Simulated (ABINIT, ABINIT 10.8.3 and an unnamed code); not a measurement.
**RbHO (P2_1/m): Bethe-Salpeter spectra with ABINIT**

How far does the k mesh set the exciton binding of RbHO (P2_1/m)?

Main program and level: ABINIT 10.8.3 and the unnamed code; LDA and many-body steps on it, plane waves.

Report form: the programs' logs are mostly left out.

### Step 1. The structure

It takes space group P2_1/m (No. 11, monoclinic). Conventional cell: a = 4.172 Å, b = 4.156 Å, c = 5.952 Å, α = 90.00°, β = 104.16°, γ = 90.00°. Nearest to Rb lie 4 H at 2.78 to 3.17 Å and 6 O at 2.78 to 3.31 Å. Nearest to H lie 3 O at 0.97 to 2.76 Å and 2 H at 2.26 Å and 4 Rb at 2.78 to 3.17 Å. Nearest to O lie 3 H at 0.97 to 2.76 Å and 6 Rb at 2.78 to 3.31 Å. Farther neighbours and most contacts between anions are not listed.

The cell and positions are those that the Materials Project relaxed with its own functionals (PBE, PBE+U or r2SCAN), kept fixed.

### Step 2. Empty states on the mesh, 2×2×2 mesh, 71 bands

This step: ABINIT 10.8.3; DFT, LDA, plane waves, norm-conserving pseudopotentials.

The sums over transitions need many empty states on a uniform mesh; this step solves for them.

Input file run.abi:

```
acell 3*1.0 Angstrom
rprim 
  4.172359117500 0.000000000000 0.000000000000
  0.000000000000 4.156202050000 0.000000000000
  -1.455681873500 0.000000000000 5.771725941300
ntypat 3
znucl 37 1 8
natom 6
typat 1 1 2 2 3 3
xred 
  0.173336760000 0.250000000000 0.288281310000
  0.826663240000 0.750000000000 0.711718690000
  0.477848900000 0.250000000000 0.922349690000
  0.522151100000 0.750000000000 0.077650310000
  0.329041530000 0.250000000000 0.769892590000
  0.670958470000 0.750000000000 0.230107410000
pp_dirpath "pseudos"
pseudos "Rb.upf, H.upf, O.upf"
ecut 36
ngkpt 2 2 2
nshiftk 1
shiftk 0 0 0
kptopt 1
chksymbreak 0
iscf -2
irdden 1
istwfk *1
nband 71
nbdbuf 6
tolwfr 1e-09
nstep 60
prtvol 0
indata_prefix "in"
outdata_prefix "out"
tmpdata_prefix "tmp"
```

Command:

```console
> OMP_NUM_THREADS=1 mpirun -n 4 abinit run.abi > log
```

This step gave:

* gap: 3.002 eV
* k of the valence top: 0, 0, 0.5
* k of the conduction bottom: 0, 0, 0
* least direct gap: 3.062 eV
* k points computed: 8
* lowest point of the top converged band, above the valence top: 31.35 eV

On this mesh the gap is 3.002 eV.

The density comes from a self-consistent run that is not shown.

### Step 3. Screening, 2×2×2 mesh, 65 bands, screening to 98 eV

The RPA dielectric matrix is built and inverted for each q.

This step: RPA screening on LDA, plane waves, norm-conserving pseudopotentials.

run.abi: that of step 2 with these lines changed.

```diff
@@ -24,10 +24,11 @@
 chksymbreak 0
-iscf -2
-irdden 1
 istwfk *1
-nband 71
-nbdbuf 6
-tolwfr 1e-09
-nstep 60
-prtvol 0
+occopt 1
+irdwfk 1
+optdriver 3
+nband 65
+ecuteps 3.6
+inclvkb 2
+awtr 1
+symchi 1
 indata_prefix "in"
```

Numbers from this step:

```yaml
eps_infinity_with_local_fields_on_this_mesh_along_the_program_s_q_direction: 2.532
the_same_without_local_fields: 2.857
plasma_frequency: 21.00 eV
plane_waves_in_the_screening_matrix: 227
```

Local fields lower ε∞ by 11 %. On a Γ-centred mesh this coarse the value itself is usually too large, while a short band sum pulls it down.

### Step 4. Self-energy, 2×2×2 mesh, 65 bands, screening to 98 eV

The self-energy is evaluated for the states that the input lists, and the levels follow from it, in one-shot runs by the linearised quasiparticle equation.

This step: G0W0 on LDA, plane waves, norm-conserving pseudopotentials.

run.abi: that of step 3 with these lines changed.

```diff
@@ -27,8 +27,17 @@
 irdwfk 1
-optdriver 3
+optdriver 4
 nband 65
+gwcalctyp 0
+ecutsigx 36
+symsigma 1
+nkptgw 2
+kptgw 
+  0.0000000000 0.0000000000 0.5000000000
+  0.0000000000 0.0000000000 0.0000000000
+bdgw 
+  15 18
+  15 18
 ecuteps 3.6
-inclvkb 2
-awtr 1
-symchi 1
+irdscr 1
+ppmodel 1
 indata_prefix "in"
```

Numbers from this step:

* G0W0 gap on the points computed: 5.515 eV
* starting gap on the mesh: 3.002 eV
* k of the valence top: 0, 0, 0.5
* k of the conduction bottom: 0, 0, 0
* least direct G0W0 gap on the computed points: 5.584 eV

The gap on the mesh goes from 3.00 eV to 5.51 eV, a correction of +2.51 eV.

The gap opens by 2.513 eV; the next steps shift the empty bands rigidly by 2.513 eV.

### Step 5. Excitons

Light makes an electron and a hole together. The Bethe-Salpeter equation adds their screened attraction and their exchange, in a window of bands around the gap.

This step: Bethe-Salpeter equation on LDA with a scissors shift, plane waves, norm-conserving pseudopotentials.

run.abi: that of step 4 with these lines changed.

```diff
@@ -27,17 +27,17 @@
 irdwfk 1
-optdriver 4
-nband 65
-gwcalctyp 0
-ecutsigx 36
-symsigma 1
-nkptgw 2
-kptgw 
-  0.0000000000 0.0000000000 0.5000000000
-  0.0000000000 0.0000000000 0.0000000000
-bdgw 
-  15 18
-  15 18
+optdriver 99
+bs_calctype 1
+mbpt_sciss 2.513 eV
+bs_loband 11
+nband 22
+bs_exchange_term 1
+bs_coulomb_term 11
+bs_coupling 0
+bs_algorithm 1
+bs_freq_mesh 0 12 0.1 eV
+zcut 0.15 eV
 ecuteps 3.6
+ecutwfn 18
+inclvkb 2
 irdscr 1
-ppmodel 1
 indata_prefix "in"
```

Numbers from this step:

| Quantity | Value |
| --- | --- |
| direct gap of the transition levels | 5.575 eV |
| transitions in the window | 288 |
| first strong exciton (over a fiftieth of the strongest listed) | 3.965 eV |
| lowest state | 3.965 eV |
| binding of the lowest state below the direct gap | 1.611 eV |
| Coulomb term of one mesh cell | 1.739 eV |

The binding is 0.93 times the screened Coulomb term of one mesh cell (1.74 eV), so it is not shown settled.

The lowest state lies at 3.965 eV, 1.611 eV under the direct gap.

Lines within 3 meV are set at the lowest of them, and the highest group, which the list may cut short, is left out. Lines of the exciton spectrum (strongest = 100):

| position (eV) | oscillator strength, relative |
| --- | --- |
| 3.965 | 100 |
| 4.080 | 2.8 |
| 4.275 | 82 |
| 4.304 | 1.6 |
| 5.609 | 25 |
| 5.861 | 2.5 |
| 5.929 | 23 |
| 5.971 | 0.1 |
| 6.066 | 1.0 |
| 6.091 | 10 |
| 6.125 | 20 |
| 6.215 | 0.5 |
| 6.282 | 1.1 |
| 6.299 | 0.1 |
| 6.375 | 5.2 |

Mean over the three Cartesian directions of q; broadening 0.15 eV; transition window only. Limits: finite bands, cutoff and mesh; no spin-orbit coupling; coarse k mesh; exciton not shown settled in the k mesh. ε₂ against photon energy; read off at these points:

| photon energy (eV) | BSE | no electron-hole interaction | Kohn-Sham, no shift |
| --- | --- | --- | --- |
| 0.00 | 0 | 0 | 0 |
| 0.30 | 0.0028 | 9.3e-4 | 0.00377 |
| 0.60 | 0.0058 | 0.00187 | 0.00783 |
| 1.00 | 0.0103 | 0.00323 | 0.0144 |
| 1.30 | 0.0144 | 0.00427 | 0.0211 |
| 1.60 | 0.0195 | 0.00547 | 0.0308 |
| 1.90 | 0.0263 | 0.0068 | 0.0464 |
| 2.30 | 0.04 | 0.00897 | 0.0932 |
| 2.60 | 0.0574 | 0.0109 | 0.205 |
| 2.90 | 0.0883 | 0.0134 | 0.821 |
| 3.20 | 0.154 | 0.0165 | 1.48 |
| 3.50 | 0.348 | 0.0206 | 0.804 |
| 3.90 | 2.57 | 0.029 | 0.214 |
| 4.00 | 3.07 | 0.0319 | 0.201 |
| 4.20 | 2.58 | 0.0393 | 0.235 |
| 4.50 | 0.919 | 0.0573 | 0.716 |
| 4.80 | 0.321 | 0.0946 | 0.767 |
| 5.10 | 0.244 | 0.200 | 0.775 |
| 5.50 | 0.669 | 1.38 | 1.56 |
| 5.80 | 0.944 | 1.59 | 1.23 |
| 6.10 | 1.40 | 0.511 | 0.918 |
| 6.40 | 1.04 | 0.220 | 1.05 |
| 6.80 | 1.48 | 0.288 | 1.77 |
| 7.10 | 0.887 | 1.05 | 1.52 |
| 7.40 | 1.02 | 0.832 | 1.78 |
| 7.60 | 2.06 | 0.779 | 1.47 |
| 7.70 | 1.91 | 0.843 | 1.37 |
| 8.00 | 1.40 | 1.53 | 1.10 |
| 8.40 | 1.25 | 1.05 | 0.614 |
| 8.70 | 0.895 | 1.01 | 0.510 |
| 9.00 | 0.573 | 1.36 | 1.02 |
| 9.30 | 0.532 | 1.82 | 1.47 |
| 9.60 | 0.518 | 1.50 | 1.16 |
| 10.00 | 1.06 | 1.62 | 0.612 |
| 10.20 | 1.17 | 1.38 | 1.13 |
| 10.30 | 1.16 | 1.27 | 1.12 |
| 10.60 | 0.813 | 0.897 | 0.532 |
| 10.90 | 0.503 | 0.626 | 0.568 |
| 11.30 | 0.668 | 0.598 | 0.356 |
| 11.60 | 0.372 | 1.40 | 0.300 |
| 11.90 | 0.329 | 1.27 | 0.134 |

### Step 6. Triplet (no exchange term)

run.abi: that of step 5 with these lines changed.

```diff
@@ -30,5 +30,5 @@
 mbpt_sciss 2.513 eV
-bs_loband 11
-nband 22
-bs_exchange_term 1
+bs_loband 13
+nband 19
+bs_exchange_term 0
 bs_coulomb_term 11
@@ -36,3 +36,3 @@
 bs_algorithm 1
-bs_freq_mesh 0 12 0.1 eV
+bs_freq_mesh 0 10 0.1 eV
 zcut 0.15 eV
```

The lowest triplet lies at 3.917 eV; without spin-orbit coupling triplets are dark, so no spectrum is read.

### Step 7. Beyond Tamm-Dancoff

run.abi: that of step 6 with these lines changed.

```diff
@@ -32,5 +32,5 @@
 nband 19
-bs_exchange_term 0
+bs_exchange_term 1
 bs_coulomb_term 11
-bs_coupling 0
+bs_coupling 1
 bs_algorithm 1
```

This step gave:

| Quantity | Value |
| --- | --- |
| direct gap of the transition levels | 5.575 eV |
| transitions in the window | 96 |
| lowest state | 3.99 eV |
| binding of the lowest state below the direct gap | 1.585 eV |
| Coulomb term of one mesh cell | 1.739 eV |

The binding is 0.91 times the screened Coulomb term of one mesh cell (1.74 eV), so it is not shown settled.

The lowest state lies at 3.990 eV, 1.585 eV under the direct gap.

The ε₂ has structure finer than the step of the table below, so its rows give means over 0.5 eV, whole bins alone (the curve runs from 0 to 10 eV). Peaks (eV: height): BSE 4.00: 2.82, 6.20: 1.18, 8.40: 0.765; no electron-hole interaction 5.60: 1.76, 7.10: 1.03, 8.10: 1.64, 9.10: 1.15, 9.80: 1.04; Kohn-Sham, no shift 3.10: 1.73, 4.60: 1.06, 5.60: 1.64, 6.60: 1.15, 7.30: 1.03.

Mean over the three Cartesian directions of q; broadening 0.15 eV; transition window only. Limits: finite bands, cutoff and mesh; no spin-orbit coupling; coarse k mesh; exciton not shown settled in the k mesh. Table of ε₂ by photon energy; means over each step:

| photon energy (eV) | BSE | no electron-hole interaction | Kohn-Sham, no shift |
| --- | --- | --- | --- |
| 0.5 | 0.00376 | 0.00124 | 0.00580 |
| 1.0 | 0.00816 | 0.00259 | 0.0132 |
| 1.5 | 0.0142 | 0.00412 | 0.0255 |
| 2.0 | 0.0238 | 0.00603 | 0.0536 |
| 2.5 | 0.0425 | 0.00859 | 0.176 |
| 3.0 | 0.0922 | 0.0122 | 1.19 |
| 3.5 | 0.367 | 0.0181 | 0.903 |
| 4.0 | 2.09 | 0.0292 | 0.218 |
| 4.5 | 1.17 | 0.0558 | 0.667 |
| 5.0 | 0.232 | 0.171 | 0.817 |
| 5.5 | 0.507 | 1.16 | 1.35 |
| 6.0 | 0.931 | 0.937 | 0.954 |
| 6.5 | 0.875 | 0.221 | 0.950 |
| 7.0 | 0.784 | 0.653 | 0.874 |
| 7.5 | 0.448 | 0.817 | 0.653 |
| 8.0 | 0.620 | 1.34 | 0.240 |
| 8.5 | 0.588 | 0.969 | 0.0657 |
| 9.0 | 0.175 | 0.949 | 0.0300 |
| 9.5 | 0.0703 | 0.874 | 0.0189 |

### Step 8. Dielectric constant by perturbation theory

This step: unnamed code; DFT, LDA, linear response to an electric field, plane waves, PAW.

ε∞ sets how strongly the crystal screens. Perturbation theory gives it with local fields and without a sum over empty bands.

Input file input.yaml:

```yaml
crystal:
  lattice:
    - [4.1723591175, 0.0, 0.0]
    - [0.0, 4.15620205, 0.0]
    - [-1.4556818735, 0.0, 5.7717259413]
  atoms:
    - { symbol: Rb, position: [0.17333676, 0.25, 0.28828131] }
    - { symbol: Rb, position: [0.82666324, 0.75, 0.71171869] }
    - { symbol: H, position: [0.4778489, 0.25, 0.92234969] }
    - { symbol: H, position: [0.5221511, 0.75, 0.07765031] }
    - { symbol: O, position: [0.32904153, 0.25, 0.76989259] }
    - { symbol: O, position: [0.67095847, 0.75, 0.23010741] }
kpoints:
  mp_grid: { grid: [6, 6, 4] }
hamiltonian:
  xc: lda
scf:
  occupations: { method: fixed }
dielectric: {}
```

Command:

```console
> dft run input.yaml --threads 4 --pin off --max-ram 7372MiB --backend cpu --events-out ev --progress --plain --runs-dir out
```

Elapsed: 17 s, on 4 threads; peak memory 1 GiB.

The field response gives a mean ε∞ of 2.57, which the model screening below takes as its input.

### Step 9. Model screening

This step: ABINIT 10.8.3; Bethe-Salpeter equation on LDA with a scissors shift, plane waves, norm-conserving pseudopotentials.

run.abi: that of step 7 with these lines changed.

```diff
@@ -30,9 +30,9 @@
 mbpt_sciss 2.513 eV
-bs_loband 13
-nband 19
+bs_loband 11
+nband 22
 bs_exchange_term 1
-bs_coulomb_term 11
-bs_coupling 1
-bs_algorithm 1
-bs_freq_mesh 0 10 0.1 eV
+bs_coulomb_term 21
+bs_coupling 0
+bs_algorithm 2
+bs_freq_mesh 0 12 0.1 eV
 zcut 0.15 eV
@@ -41,3 +41,6 @@
 inclvkb 2
-irdscr 1
+mdf_epsinf 2.56
+irdden 1
+bs_haydock_niter 300
+bs_haydock_tol -0.02 0
 indata_prefix "in"
```

Command:

```console
> OMP_NUM_THREADS=1 mpirun -n 4 abinit run.abi > log
```

This step gave:

```
direct gap of the transition levels : 5.575 eV
transitions in the window           : 288
Coulomb term of one mesh cell       : 1.718 eV
```

### Step 10. Empty states on the mesh, 4×4×2 mesh, 34 bands

This step: DFT, LDA, plane waves, norm-conserving pseudopotentials.

run.abi: that of step 9 with these lines changed.

```diff
@@ -19,28 +19,15 @@
 ecut 36
-ngkpt 2 2 2
+ngkpt 4 4 2
 nshiftk 1
-shiftk 0 0 0
-kptopt 1
+shiftk 0.11 0.21 0.31
+kptopt 3
 chksymbreak 0
+iscf -2
+irdden 1
 istwfk *1
-occopt 1
-irdwfk 1
-optdriver 99
-bs_calctype 1
-mbpt_sciss 2.513 eV
-bs_loband 11
-nband 22
-bs_exchange_term 1
-bs_coulomb_term 21
-bs_coupling 0
-bs_algorithm 2
-bs_freq_mesh 0 12 0.1 eV
-zcut 0.15 eV
-ecuteps 3.6
-ecutwfn 18
-inclvkb 2
-mdf_epsinf 2.56
-irdden 1
-bs_haydock_niter 300
-bs_haydock_tol -0.02 0
+nband 34
+nbdbuf 4
+tolwfr 1e-09
+nstep 60
+prtvol 0
 indata_prefix "in"
```

This step gave:

- gap: 3.385 eV
- k of the valence top: 0.0275, 0.0525, -0.345
- k of the conduction bottom: 0.0275, 0.0525, 0.155
- least direct gap: 3.417 eV
- k points computed: 32
- lowest point of the top converged band, above the valence top: 12.33 eV

On this mesh the gap is 3.385 eV.

### Step 11. Denser, shifted k mesh (4×4×2)

This step: Bethe-Salpeter equation on LDA with a scissors shift, plane waves, norm-conserving pseudopotentials.

run.abi: that of step 10 with these lines changed.

```diff
@@ -24,10 +24,23 @@
 chksymbreak 0
-iscf -2
+istwfk *1
+occopt 1
+irdwfk 1
+optdriver 99
+bs_calctype 1
+mbpt_sciss 2.513 eV
+bs_loband 11
+nband 22
+bs_exchange_term 1
+bs_coulomb_term 21
+bs_coupling 0
+bs_algorithm 2
+bs_freq_mesh 0 12 0.1 eV
+zcut 0.15 eV
+ecuteps 3
+ecutwfn 18
+inclvkb 2
+mdf_epsinf 2.56
 irdden 1
-istwfk *1
-nband 34
-nbdbuf 4
-tolwfr 1e-09
-nstep 60
-prtvol 0
+bs_haydock_niter 300
+bs_haydock_tol -0.02 0
 indata_prefix "in"
```

Numbers from this step:

- direct gap of the transition levels: 5.930 eV
- transitions in the window: 1152
- Coulomb term of one mesh cell: 1.082 eV

### Step 12. Empty states on the mesh, 4×4×4 mesh, 34 bands

This step: DFT, LDA, plane waves, norm-conserving pseudopotentials.

run.abi: that of step 11 with these lines changed.

```diff
@@ -19,3 +19,3 @@
 ecut 36
-ngkpt 4 4 2
+ngkpt 4 4 4
 nshiftk 1
@@ -24,23 +24,10 @@
 chksymbreak 0
+iscf -2
+irdden 1
 istwfk *1
-occopt 1
-irdwfk 1
-optdriver 99
-bs_calctype 1
-mbpt_sciss 2.513 eV
-bs_loband 11
-nband 22
-bs_exchange_term 1
-bs_coulomb_term 21
-bs_coupling 0
-bs_algorithm 2
-bs_freq_mesh 0 12 0.1 eV
-zcut 0.15 eV
-ecuteps 3
-ecutwfn 18
-inclvkb 2
-mdf_epsinf 2.56
-irdden 1
-bs_haydock_niter 300
-bs_haydock_tol -0.02 0
+nband 34
+nbdbuf 4
+tolwfr 1e-09
+nstep 60
+prtvol 0
 indata_prefix "in"
```

This step gave:

```yaml
gap: 3.185 eV
k_of_the_valence_top: 0.0275, 0.0525, -0.4225
k_of_the_conduction_bottom: 0.0275, 0.0525, 0.0775
least_direct_gap: 3.241 eV
k_points_computed: 64
lowest_point_of_the_top_converged_band_above_the_valence_top: 12.03 eV
```

On this mesh the gap is 3.185 eV.

(Continued in part 2 of 2.)

[Paths, hosts, dates, memory and timing lines, banners, echoed tables and standing remarks are left out of the program output.]

[Logs are printed without paths, hosts, clocks, repeated set-up lines and the standing remarks that a program may print on its own settings, such as how far it seeks lower states.]

[Runs of the session that timed out or met a known fault of the program may be left out.]

[Hosts, paths, dates, database ids (printed as entryN), source tags and the programs' standing remarks are cut or masked in the printed files.]

[G0W0 gaps are taken among the corrected bands and points alone; a level outside them can change the order at an edge.]

[Where the unnamed code stands beside ABINIT at settings called matched, ABINIT's density can come from a denser mesh and the files from another edition; pairs whose starting gaps differed by over 0.03 eV were left out, so agreement reads better than it is.]
